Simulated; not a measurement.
**ThTi2O6 (C2/m) (108 atoms) in motion**

The cell holds 108 atoms: 12 Th, 24 Ti and 72 O. Cell: a = 9.822 Å, b = 11.472 Å, c = 14.072 Å, α = 90.0°, β = 118.8°, γ = 90.0°. It derives from ThTi2O6 (C2/m), repeated 1×3×2. ThTi2O6, space group C2/m, structure from the Crystallography Open Database, 1 x 3 x 2 conventional cells; every coordinate displaced by a Gaussian of 0.01 A.

- method: Kohn-Sham DFT, PBE, PAW (set soft_2), plane waves
- program: unnamed code
- settings of one run: cutoff 420 eV, 1×1×1 k-mesh, Gaussian occupations, smearing width 0.05 eV, threads 4, repeats 1×1×1, PAW set soft 2
- cost: 3 runs, 39 min in all on 4 threads of Arm Neoverse V1, shared host (the runs of this entry)
- notes: One k-point samples the zone, so gaps and level spacings can miss the band edges. The pressure of 2.2 GPa is that of one thermal frame at a volume set beforehand, without the kinetic term. Only the Γ point is sampled, in a cell whose shortest periodic width is 9 Å. Spin–orbit coupling is left out, which matters for the levels of the heavy elements.
- mean temperature, second half: 293.5 K
- temperature swing, second half: 48.25 K
- mean pressure, second half: 3.492 GPa
- slope of the conserved energy against time, by least squares: -0.0121 meV/atom/ps
- free energy per atom: -2405.8198 eV/atom
- density: 6.08 g/cm³
- pressure: 2.2 GPa
- r.m.s. force component: 0.6799 eV/Å
- spacing of highest filled and lowest empty level: 2.689 eV
- wall time of the 3 DFT runs: 39 min

Over the second half of 150 fs the temperature averages 293 K with swings of 48 K r.m.s. The conserved energy stays within 0.086 meV/atom, peak to peak. The run spans 0.15 ps, too short for its means to be equilibrium values.

[Hosts, paths, dates, database ids (printed as entryN), source tags and the programs' standing remarks are cut or masked in the printed files.]
